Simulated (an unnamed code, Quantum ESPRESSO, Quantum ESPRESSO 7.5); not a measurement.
# Charging Hf(0001), 4 layers

How does the Fermi level of Hf(0001), 4 layers move as charge is added against a counter-electrode?

Main program and level: Quantum ESPRESSO 7.5; plane-wave DFT, PBE, GBRV ultrasoft pseudopotentials (geometry by the unnamed code with PAW datasets; geometry under PBE).

The experiments to compare with:

For Hf (polycrystalline sample, no single face), “Anisotropic work function of elemental crystals” (2019, arxiv:1902.07811) quotes earlier work: work function, loosely compared (polycrystalline sample, no single face) 3.9 eV.

### 1. The starting structure

The cell holds 4 atoms: 4 Hf. Cell: a = 3.200 Å, b = 3.200 Å, c = 22.594 Å, α = 90.0°, β = 90.0°, γ = 60.0°. It derives from Hf. Vacuum lies along c.

### 2. Geometry from the unnamed code

The geometry comes first, from a plane-wave PAW code, so that the later runs on this slab share one structure.

Input file input.yaml:

```yaml
crystal:
  lattice:
    - [3.2, 0.0, 0.0]
    - [1.6, 2.7712812921, 0.0]
    - [0.0, 0.0, 22.5936]
  atoms:
    - { symbol: Hf, position: [0.6666666667, 0.6666666667, 0.3319524113] }
    - { symbol: Hf, position: [0.0, 0.0, 0.4439841371] }
    - { symbol: Hf, position: [0.6666666667, 0.6666666667, 0.5560158629] }
    - { symbol: Hf, position: [0.0, 0.0, 0.6680475887] }
kpoints:
  mp_grid: { grid: [12, 12, 1] }
hamiltonian:
  xc: pbe
scf:
  occupations: { method: fermi_dirac, width: 0.1 }
  convergence: { dr2_threshold: 1.0e-08 }
efield:
  axis: 3
  dipole_correction: true
  ramp_position: 0.97
  ramp_width: 0.04
relax:
  f_tol: 0.01
  constraints: [{ sites: [0, 1] }]
output:
  write_potential: true
  write_density: true
  volumetric_format: npy
```

Started as:

```bash
$ dft run input.yaml --threads 4 --pin off --max-ram 8192MiB --backend cpu --events-out ev --progress --plain --runs-dir out
```

Numbers of over 12 decimals in the logs are rounded to 6 here.

Log:

```text
Engine: dft, aarch64-unknown-linux-gnu
Pseudopotentials: kind: paw
Pseudopotential: Hf, paw, valence charge 26, recommended cutoff 420 eV (normal), Hf.paw
Functional definition: PBE
  parameter kappa = 0.804
  parameter beta = 0.066725
  exchange = pbe_x(kappa = kappa, mu = beta*pi^2/3)
  correlation = pbe_c(beta = beta)
Crystal: 4 atoms, lattice volume = 200.362 Å³
Basis set: ecut = 420 eV, 3963 PW (Γ), exchange–correlation on 48×48×320 points (8 copies of the dense FFT grid, shifted against one another)
Bands: 63, of which v1, the nominal top of the filled ones, is band 52 counted from 1 (51 counted from 0)
Symmetry: 6 space group operations
k-points: 19 of 144 (time reversal used)
Non-local potential: Hf, projectors of the file, l = 0: 3, l = 1: 2, l = 2: 2, l = 3: 3
PAW form: soft (Blöchl's): semilocal exchange-correlation on the pseudo side does not see the compensation charge
PAW one-centre angular grid: Hf, 590 points (default); XC on 64 Gauss nodes
Initial density: superposition of atomic densities (neutral atoms: chi_scale 0, normalization atom), corrected by the library's trained network
Initial wavefunctions: pseudopotential atomic-orbital guess
Functional: x = pbe(κ = 0.804, μ = 0.219515), c = pbe(β = 0.066725)
SCF iter   1: F=—  HF=-62883.574164 eV  |F-HF|=—  |Δ(HF+E_count)|=         —  Δρ=7.36e-3  dr2=2.49e0  ethr=1.77e-3  p=-0.002 e·Å  D=-1.75e-3 V/Å  ΔV_dip=0.04 eV  dr2_dipole=8.27e-3  V_vac-E_F(+/−)=4.49/4.45 eV  ⟨swp⟩=5.6  Hψ=3904  notcnv=0
efield: sawtooth ramp at fractional position 0.9700 (set: `efield.ramp_position`, or a place that a band, a saddle search or an elastic batch's reference lends), width 0.0400; the density the first Hamiltonian is built on has a dipole p = -0.002 e·Å; the dipole correction subtracts the counter field D = -1.75e-3 V/Å, which shifts the + side's vacuum level by +0.04 eV against the − side's; the planar-averaged density in the ramp window peaks in size at 8.5e-5 e/Å³
preconditioner: auto → LDOS  [metal: Δε(μ)=0.011 eV  Ē_g=17.068 eV  σ=0.100 eV  W_gap=0.03  n_scr=58 (ndim 8)  ℏωp=25.7 eV  f_vac=0.499  D(μ)=6.26/eV (n_scr^D=46)  β→1.0]
SCF iter   2: F=—  HF=-62883.510561 eV  |F-HF|=—  |Δ(HF+E_count)|=   6.36e-2  Δρ=2.27e-3  dr2=5.43e-2  ethr=1.77e-3  p=-0.000 e·Å  D=-1.20e-5 V/Å  ΔV_dip=0.00 eV  dr2_dipole=1.39e-4  V_vac-E_F(+/−)=4.35/4.35 eV  ⟨swp⟩=2.1  Hψ=1532  notcnv=0  defer=7
SCF iter   3: F=—  HF=-62883.507883 eV  |F-HF|=—  |Δ(HF+E_count)|=   2.68e-3  Δρ=1.41e-3  dr2=1.90e-2  ethr=5.22e-5  p=-0.000 e·Å  D=-1.15e-4 V/Å  ΔV_dip=0.00 eV  dr2_dipole=8.06e-6  V_vac-E_F(+/−)=4.38/4.38 eV  ⟨swp⟩=2.0  Hψ=2304  notcnv=0  defer=7
SCF iter   4: F=—  HF=-62883.506407 eV  |F-HF|=—  |Δ(HF+E_count)|=   1.48e-3  Δρ=3.33e-4  dr2=1.37e-3  ethr=1.82e-5  p=-0.000 e·Å  D=-5.10e-5 V/Å  ΔV_dip=0.00 eV  dr2_dipole=2.34e-8  V_vac-E_F(+/−)=4.37/4.37 eV  ⟨swp⟩=1.9  Hψ=1596  notcnv=0  defer=7
SCF iter   5: F=—  HF=-62883.506554 eV  |F-HF|=—  |Δ(HF+E_count)|=   1.47e-4  Δρ=1.21e-4  dr2=3.57e-5  ethr=1.32e-6  p=-0.000 e·Å  D=-1.84e-5 V/Å  ΔV_dip=0.00 eV  dr2_dipole=3.17e-7  V_vac-E_F(+/−)=4.36/4.36 eV  ⟨swp⟩=1.9  Hψ=1585  notcnv=0  defer=7
SCF iter   6: F=—  HF=-62883.506634 eV  |F-HF|=—  |Δ(HF+E_count)|=   7.99e-5  Δρ=4.83e-5  dr2=6.95e-6  ethr=3.44e-8  p=-0.000 e·Å  D=-9.38e-6 V/Å  ΔV_dip=0.00 eV  dr2_dipole=5.62e-9  V_vac-E_F(+/−)=4.36/4.36 eV  ⟨swp⟩=2.1  Hψ=2080  notcnv=0  defer=7
SCF iter   7: F=—  HF=-62883.506525 eV  |F-HF|=—  |Δ(HF+E_count)|=   1.09e-4  Δρ=1.70e-5  dr2=9.31e-7  ethr=6.68e-9  p=-0.000 e·Å  D=-3.93e-6 V/Å  ΔV_dip=0.00 eV  dr2_dipole=5.27e-14  V_vac-E_F(+/−)=4.36/4.36 eV  ⟨swp⟩=2.0  Hψ=2033  notcnv=0  defer=7
SCF iter   8: F=—  HF=-62883.506526 eV  |F-HF|=—  |Δ(HF+E_count)|=   1.13e-6  Δρ=7.56e-6  dr2=1.35e-7  ethr=8.95e-10  p=-0.000 e·Å  D=-8.24e-7 V/Å  ΔV_dip=0.00 eV  dr2_dipole=1.61e-9  V_vac-E_F(+/−)=4.36/4.36 eV  ⟨swp⟩=2.2  Hψ=2070  notcnv=0  defer=7
SCF iter   9: F=—  HF=-62883.506526 eV  |F-HF|=—  |Δ(HF+E_count)|=   3.32e-7  Δρ=2.53e-6  dr2=1.53e-8  ethr=1.30e-10  p=0.000 e·Å  D=1.29e-6 V/Å  ΔV_dip=-0.00 eV  dr2_dipole=2.33e-10  V_vac-E_F(+/−)=4.36/4.36 eV  ⟨swp⟩=2.3  Hψ=2070  notcnv=0  defer=7
SCF iter  10: F=-62883.506526 eV  HF=-62883.506526 eV  |F-HF|=3.90e-9  |Δ(HF+E_count)|=   6.45e-8  Δρ=8.58e-7  dr2=3.07e-9  ethr=9.62e-12  p=0.000 e·Å  D=2.82e-6 V/Å  ΔV_dip=-0.00 eV  dr2_dipole=7.82e-12  V_vac-E_F(+/−)=4.36/4.36 eV  ⟨swp⟩=9.2  Hψ=8644  notcnv=0
SCF 1 converged in 10 iterations: F = -62883.506526 eV  dr2 = 3.07e-9
  greatest PAW one-centre occupation: 0.999 electrons in one spin orbital (limit 2), on the Hf atom at site 0 (counted from 0), in its partial waves of l = 0
relax step   1: F+E_penalty+E_count = -62883.50652648 eV  Δ(F+E_penalty+E_count) = +0.000e0 eV  max|allowed force component| = 8.191e-1 eV/Å  Δτ_max = 0.0000 Å  (10 SCF iters, accepted)
Initial density: handed on by an earlier stage of this run
Initial wavefunctions: those handed on with the density
SCF iter   1: F=—  HF=-62883.670870 eV  |F-HF|=—  |Δ(HF+E_count)|=         —  Δρ=1.01e-2  dr2=3.72e0  ethr=3.10e-3  p=0.000 e·Å  D=2.84e-6 V/Å  ΔV_dip=-0.00 eV  dr2_dipole=1.04e0  V_vac-E_F(+/−)=4.38/4.38 eV  ⟨swp⟩=4.1  Hψ=2489  notcnv=0  defer=4
efield: sawtooth ramp at fractional position 0.9700 (set: `efield.ramp_position`, or a place that a band, a saddle search or an elastic batch's reference lends), width 0.0400; the density the first Hamiltonian is built on has a dipole p = 0.000 e·Å; the dipole correction subtracts the counter field D = 2.84e-6 V/Å, which shifts the + side's vacuum level by -0.00 eV against the − side's; the planar-averaged density in the ramp window peaks in size at 3.1e-6 e/Å³
preconditioner: auto → LDOS  [metal: Δε(μ)=0.008 eV  Ē_g=17.092 eV  σ=0.100 eV  W_gap=0.02  n_scr=58 (ndim 8)  ℏωp=25.7 eV  f_vac=0.505  D(μ)=5.33/eV (n_scr^D=14)  β→1.0]
SCF iter   2: F=—  HF=-62883.538918 eV  |F-HF|=—  |Δ(HF+E_count)|=   1.32e-1  Δρ=6.36e-3  dr2=4.48e-1  ethr=3.10e-3  p=0.009 e·Å  D=7.90e-3 V/Å  ΔV_dip=-0.18 eV  dr2_dipole=4.46e-2  V_vac-E_F(+/−)=4.18/4.36 eV  ⟨swp⟩=2.6  Hψ=1711  notcnv=0  defer=10
SCF iter   3: F=—  HF=-62883.508460 eV  |F-HF|=—  |Δ(HF+E_count)|=   3.05e-2  Δρ=2.95e-3  dr2=4.73e-2  ethr=4.30e-4  p=0.006 e·Å  D=5.15e-3 V/Å  ΔV_dip=-0.12 eV  dr2_dipole=1.13e-4  V_vac-E_F(+/−)=4.26/4.38 eV  ⟨swp⟩=3.0  Hψ=2347  notcnv=0  defer=10
[...]
SCF iter   7: F=—  HF=-62883.565808 eV  |F-HF|=—  |Δ(HF+E_count)|=   1.58e-5  Δρ=1.81e-5  dr2=7.05e-7  ethr=1.24e-8  p=0.002 e·Å  D=1.64e-3 V/Å  ΔV_dip=-0.04 eV  dr2_dipole=8.14e-8  V_vac-E_F(+/−)=4.34/4.38 eV  ⟨swp⟩=2.1  Hψ=2209  notcnv=0  defer=8
SCF iter   8: F=—  HF=-62883.565697 eV  |F-HF|=—  |Δ(HF+E_count)|=   1.11e-4  Δρ=6.90e-6  dr2=3.83e-7  ethr=6.78e-10  p=0.002 e·Å  D=1.55e-3 V/Å  ΔV_dip=-0.03 eV  dr2_dipole=1.44e-7  V_vac-E_F(+/−)=4.34/4.38 eV  ⟨swp⟩=2.3  Hψ=2140  notcnv=0  defer=8
SCF iter   9: F=—  HF=-62883.565697 eV  |F-HF|=—  |Δ(HF+E_count)|=   9.59e-8  Δρ=2.37e-6  dr2=6.99e-8  ethr=3.68e-10  p=0.002 e·Å  D=1.52e-3 V/Å  ΔV_dip=-0.03 eV  dr2_dipole=2.62e-8  V_vac-E_F(+/−)=4.34/4.38 eV  ⟨swp⟩=1.9  Hψ=1274  notcnv=0  defer=8
SCF iter  10: F=—  HF=-62883.565697 eV  |F-HF|=—  |Δ(HF+E_count)|=   1.47e-8  Δρ=9.28e-7  dr2=1.89e-8  ethr=6.72e-11  p=0.002 e·Å  D=1.50e-3 V/Å  ΔV_dip=-0.03 eV  dr2_dipole=8.93e-9  V_vac-E_F(+/−)=4.34/4.38 eV  ⟨swp⟩=2.3  Hψ=1790  notcnv=0  defer=8
SCF iter  11: F=-62883.565697 eV  HF=-62883.565697 eV  |F-HF|=1.23e-9  |Δ(HF+E_count)|=  1.60e-10  Δρ=3.04e-7  dr2=1.02e-9  ethr=9.62e-12  p=0.002 e·Å  D=1.50e-3 V/Å  ΔV_dip=-0.03 eV  dr2_dipole=1.96e-10  V_vac-E_F(+/−)=4.34/4.38 eV  ⟨swp⟩=9.8  Hψ=9010  notcnv=0
SCF 3 converged in 11 iterations: F = -62883.565697 eV  dr2 = 1.02e-9
relax step   3: F+E_penalty+E_count = -62883.56569718 eV  Δ(F+E_penalty+E_count) = -5.917e-2 eV  max|allowed force component| = 1.717e-1 eV/Å  Δτ_max = 0.0893 Å  (11 SCF iters, accepted)
[...]
relax step   4: F+E_penalty+E_count = -62883.56765339 eV  Δ(F+E_penalty+E_count) = -1.956e-3 eV  max|allowed force component| = 4.707e-2 eV/Å  Δτ_max = 0.0184 Å  (8 SCF iters, accepted)
SCF iter   1: F=—  HF=-62883.568102 eV  |F-HF|=—  |Δ(HF+E_count)|=         —  Δρ=3.74e-4  dr2=2.74e-3  ethr=5.70e-5  p=0.003 e·Å  D=2.32e-3 V/Å  ΔV_dip=-0.05 eV  dr2_dipole=5.63e-5  V_vac-E_F(+/−)=4.33/4.38 eV  ⟨swp⟩=2.0  Hψ=1659  notcnv=0  defer=9
efield: sawtooth ramp at fractional position 0.9700 (set: `efield.ramp_position`, or a place that a band, a saddle search or an elastic batch's reference lends), width 0.0400; the density the first Hamiltonian is built on has a dipole p = 0.003 e·Å; the dipole correction subtracts the counter field D = 2.32e-3 V/Å, which shifts the + side's vacuum level by -0.05 eV against the − side's; the planar-averaged density in the ramp window peaks in size at 2.6e-6 e/Å³
preconditioner: auto → LDOS  [metal: Δε(μ)=0.009 eV  Ē_g=17.042 eV  σ=0.100 eV  W_gap=0.02  n_scr=58 (ndim 8)  ℏωp=25.7 eV  f_vac=0.503  D(μ)=6.18/eV (n_scr^D=46)  β→1.0]
SCF iter   2: F=—  HF=-62883.567971 eV  |F-HF|=—  |Δ(HF+E_count)|=   1.31e-4  Δρ=1.92e-4  dr2=3.78e-4  ethr=2.64e-6  p=0.002 e·Å  D=1.97e-3 V/Å  ΔV_dip=-0.04 eV  dr2_dipole=1.38e-5  V_vac-E_F(+/−)=4.34/4.38 eV  ⟨swp⟩=2.0  Hψ=1512  notcnv=0  defer=9
SCF iter   3: F=—  HF=-62883.567960 eV  |F-HF|=—  |Δ(HF+E_count)|=   1.17e-5  Δρ=9.23e-5  dr2=4.15e-5  ethr=3.64e-7  p=0.002 e·Å  D=2.11e-3 V/Å  ΔV_dip=-0.05 eV  dr2_dipole=2.28e-8  V_vac-E_F(+/−)=4.33/4.38 eV  ⟨swp⟩=2.0  Hψ=2092  notcnv=0  defer=9
SCF iter   4: F=—  HF=-62883.567963 eV  |F-HF|=—  |Δ(HF+E_count)|=   2.84e-6  Δρ=2.58e-5  dr2=7.01e-6  ethr=3.99e-8  p=0.002 e·Å  D=2.09e-3 V/Å  ΔV_dip=-0.05 eV  dr2_dipole=2.68e-6  V_vac-E_F(+/−)=4.33/4.38 eV  ⟨swp⟩=2.0  Hψ=2092  notcnv=0  defer=9
SCF iter   5: F=—  HF=-62883.567851 eV  |F-HF|=—  |Δ(HF+E_count)|=   1.11e-4  Δρ=9.84e-6  dr2=2.68e-7  ethr=6.74e-9  p=0.002 e·Å  D=2.09e-3 V/Å  ΔV_dip=-0.05 eV  dr2_dipole=4.41e-9  V_vac-E_F(+/−)=4.33/4.38 eV  ⟨swp⟩=2.0  Hψ=1698  notcnv=0  defer=9
SCF iter   6: F=—  HF=-62883.567851 eV  |F-HF|=—  |Δ(HF+E_count)|=   6.20e-8  Δρ=3.48e-6  dr2=5.10e-8  ethr=2.57e-10  p=0.002 e·Å  D=2.10e-3 V/Å  ΔV_dip=-0.05 eV  dr2_dipole=3.94e-9  V_vac-E_F(+/−)=4.33/4.38 eV  ⟨swp⟩=2.0  Hψ=2113  notcnv=0  defer=9
SCF iter   7: F=—  HF=-62883.567851 eV  |F-HF|=—  |Δ(HF+E_count)|=   2.73e-8  Δρ=1.36e-6  dr2=1.04e-8  ethr=9.62e-12  p=0.002 e·Å  D=2.11e-3 V/Å  ΔV_dip=-0.05 eV  dr2_dipole=3.58e-10  V_vac-E_F(+/−)=4.33/4.38 eV  ⟨swp⟩=10.5  Hψ=9658  notcnv=0
SCF iter   8: F=-62883.567851 eV  HF=-62883.567851 eV  |F-HF|=1.62e-9  |Δ(HF+E_count)|=   1.80e-9  Δρ=5.58e-7  dr2=1.53e-9  ethr=9.62e-12  p=0.002 e·Å  D=2.11e-3 V/Å  ΔV_dip=-0.05 eV  dr2_dipole=3.50e-10  V_vac-E_F(+/−)=4.33/4.38 eV  ⟨swp⟩=9.8  Hψ=8461  notcnv=0
SCF 5 converged in 8 iterations: F = -62883.567851 eV  dr2 = 1.53e-9
relax step   5: F+E_penalty+E_count = -62883.56785131 eV  Δ(F+E_penalty+E_count) = -1.979e-4 eV  max|allowed force component| = 1.830e-3 eV/Å  Δτ_max = 0.0096 Å  (8 SCF iters, accepted)
NSCF: frozen V_eff on 19 k-points
the band table was solved once a step of the walk had ended and its energy, with any forces and stress, was formed, with the checks that follow a solve (5137 applications of the Hamiltonian). They found nothing against the state; the energy, forces and stress were not computed again (output.eigenvalues in the input reference)
WARN: The output density's exchange-correlation potential varies sharply where the density is thin. Do not read a vacuum level from v_tot or v_xc, or from such a field of the output density. On a cell that repeats whose density bears no net charge and no dipole along the vacuum's axis use v_es (v_loc + v_h of the components); under efield.dipole_correction with no amplitude use v_es + v_field, which holds any externa [...]
SCF converged after 8 iterations
Free energy (F): -62883.567851 eV
Harris-Foulkes:  -62883.567851 eV  (|F-HF|=1.62e-9)
Internal energy: -62883.372102 eV  (E = F + TS)
E sigma→0 (E₀):  -62883.469977 eV
Entropy (-TS):   -0.195749 eV (-48.937 meV/atom)
Fermi energy:    6.606832 eV
Dipole field:    D = 0.002139 V/Å  (p = 0.002368 e·Å, saw-weighted, corrected)
Work function:   Φ+ = 4.3322 eV   Φ− = 4.3805 eV
Levels:          The Fermi level and band energies are counted from a zero that moves with the ramp; work functions are not
--- Per-component energies (eV) ---
  E_band       = -1241.951295
  E_kinetic    = 1692.850513
  E_local      = -152151.956781  (includes V_loc(G=0)·N_el)
  E_nonlocal   = -4977.790859
  E_hartree    = 74783.505760
  E_xc         = -1197.749522
  E_vxc        = -1061.043259  (∫ρ·V_xc dr)
  E_paw        = -27710.420890  (= ΣΔE_a)
  E_vpaw       = 5689.032913  (= ΣTr[D̂ρ^β])
  E_aug_tail   = -0.000005  (compensation charges beyond the density's cutoff)
  E_efield     = 0.000003  (sawtooth field / dipole correction)
  E_vefield    = -0.053884  (∫n·V_field dr)
  E_ewald      = 46678.189679
  E_smearing   = -0.195749  (= −TS)
  E_closure    = 0.000000  (closes the sum)
  Σ components = -62883.567851   (vs F -62883.567851, Δ=0.00e0)
--- Forces (eV/Å), atoms counted from 1 ---
  atom   1  Hf     0.00000000     0.00000000     0.66038222
  atom   2  Hf    -0.00000000    -0.00000000    -0.65687069
  atom   3  Hf    -0.00000000     0.00000000    -0.00182978
  atom   4  Hf     0.00000000    -0.00000000    -0.00168069
  max |Σ_I F_I| component: 1.05e-6 eV/Å
--- Band table (eV; the first three rows and the last of 19) ---
  k-point 0: bands = [... 48 lower, 6.3542, 6.6271, 7.0378, 7.3326, 7.6814, 7.6814, 7.7827, 7.7827, ... 7 higher]
  k-point 1: bands = [... 48 lower, 6.2716, 6.5717, 6.8793, 7.2133, 7.4983, 7.5204, 7.8396, 7.8421, ... 7 higher]
  k-point 2: bands = [... 48 lower, 5.9725, 6.2819, 6.4779, 6.8761, 7.0112, 7.2759, 7.6599, 7.9488, ... 7 higher]
  k-point 18: bands = [... 48 lower, 5.3200, 5.4889, 5.5743, 6.5652, 6.5928, 6.7664, 6.8043, 7.0219, ... 7 higher]
--- Relaxed structure (5 steps of the walk, 4 accepted, 0 SCFs on fresh bases) ---
  F+E_penalty+E_count = -62883.56785131 eV   max|allowed force component| = 1.830e-3 eV/Å
  atoms:
    - { symbol: Hf, position: [0.666667, 0.666667, 0.3319524113] }
    - { symbol: Hf, position: [0.0, 0.0, 0.443984] }
    - { symbol: Hf, position: [0.666667, 0.666667, 0.560822] }
    - { symbol: Hf, position: [-1.4432824253066198e-18, -5.773129701226504e-19, 0.666134] }
```

Wall time 30 s (4 threads of Arm Neoverse V1, shared host); peak memory 0.66 GiB; 2 min of CPU time.

Relaxation path:

```csv
step,energy less that of the first step (eV),largest force component (eV/Å)
1,0.0000,0.8191
2,0.0064,1.1134
3,-0.0592,0.1717
4,-0.0611,0.0471
5,-0.0613,0.0018
```

Relaxation step 2 was tried and not accepted.

The atoms that moved most (Å):

```csv
atom,dx,dy,dz,length
Hf3,0.000,0.000,0.109,0.109
Hf4,0.000,0.000,-0.043,0.043
```

The relaxation lowers the energy by 15 meV an atom. Held were the atoms numbered 1 and 2; the forces quoted are those on the free ones.

Read from the output:

| Quantity | Value |
| --- | --- |
| free energy | -62883.5679 eV |
| energy at zero smearing | -62883.4700 eV |
| smearing term TS | 0.1957 eV |
| Fermi energy | 6.607 eV |
| symmetry operations | 6 |
| work function of the upper face | 4.332 eV |
| work function of the lower face | 4.381 eV |
| dipole along the normal | 0.002368 e·Å |

(Continued in part 2 of 6.)

[Logs are printed without paths, hosts, clocks, repeated set-up lines and the standing remarks that a program may print on its own settings, such as how far it seeks lower states.]

[Hosts, paths, dates, database ids (printed as entryN), source tags and the programs' standing remarks are cut or masked in the printed files.]

[Maps of the electrostatic potential energy from the unnamed code leave out the sawtooth potential of an applied field or a dipole correction, so their vacuum need not be flat; planar profiles and work functions include it.]
